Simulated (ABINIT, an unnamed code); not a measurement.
An input for ABINIT 10.8.3.22 (patched build) (LiCl (Fm-3m)):

```
acell 3*1.0 Angstrom
rprim 
  0.000000000000 2.564770000000 2.564770000000
  2.564770000000 0.000000000000 2.564770000000
  2.564770000000 2.564770000000 -0.000000000000
ntypat 2
znucl 3 17
natom 2
typat 1 2
xred 
  0.000000000000 0.000000000000 0.000000000000
  0.500000000000 0.500000000000 0.500000000000
pp_dirpath "pseudos"
pseudos "Li.upf, Cl.upf"
ecut 33
ngkpt 4 4 4
nshiftk 1
shiftk 0 0 0
kptopt 1
chksymbreak 0
iscf -2
irdden 1
istwfk *1
nband 176
nbdbuf 16
tolwfr 1e-09
nstep 60
prtvol 0
indata_prefix "in"
outdata_prefix "out"
tmpdata_prefix "tmp"
```

The database entry behind the starting cell differs from later determinations by our own check (0.1 to 0.3 % short, probably kX units), so it need not match the best structure at ambient conditions.

```sh
abinit run.abi > log
```

How long will it take on 1 MPI rank of Arm Neoverse V2, shared host, and how much memory?

It took 55 s; on shared hardware allow 28 s to 1.8 min. Peak host memory was 0.1 GiB.

[Paths, hosts, dates, memory and timing lines, banners, echoed tables and standing remarks are left out of the program output.]

[Logs are printed without paths, hosts, clocks, repeated set-up lines and the standing remarks that a program may print on its own settings, such as how far it seeks lower states.]

[Runs of the session that timed out or met a known fault of the program may be left out.]

[Hosts, paths, dates, database ids (printed as entryN), source tags and the programs' standing remarks are cut or masked in the printed files.]

[G0W0 gaps are taken among the corrected bands and points alone; a level outside them can change the order at an edge.]

[Where the unnamed code stands beside ABINIT at settings called matched, ABINIT's density can come from a denser mesh and the files from another edition; pairs whose starting gaps differed by over 0.03 eV were left out, so agreement reads better than it is.]
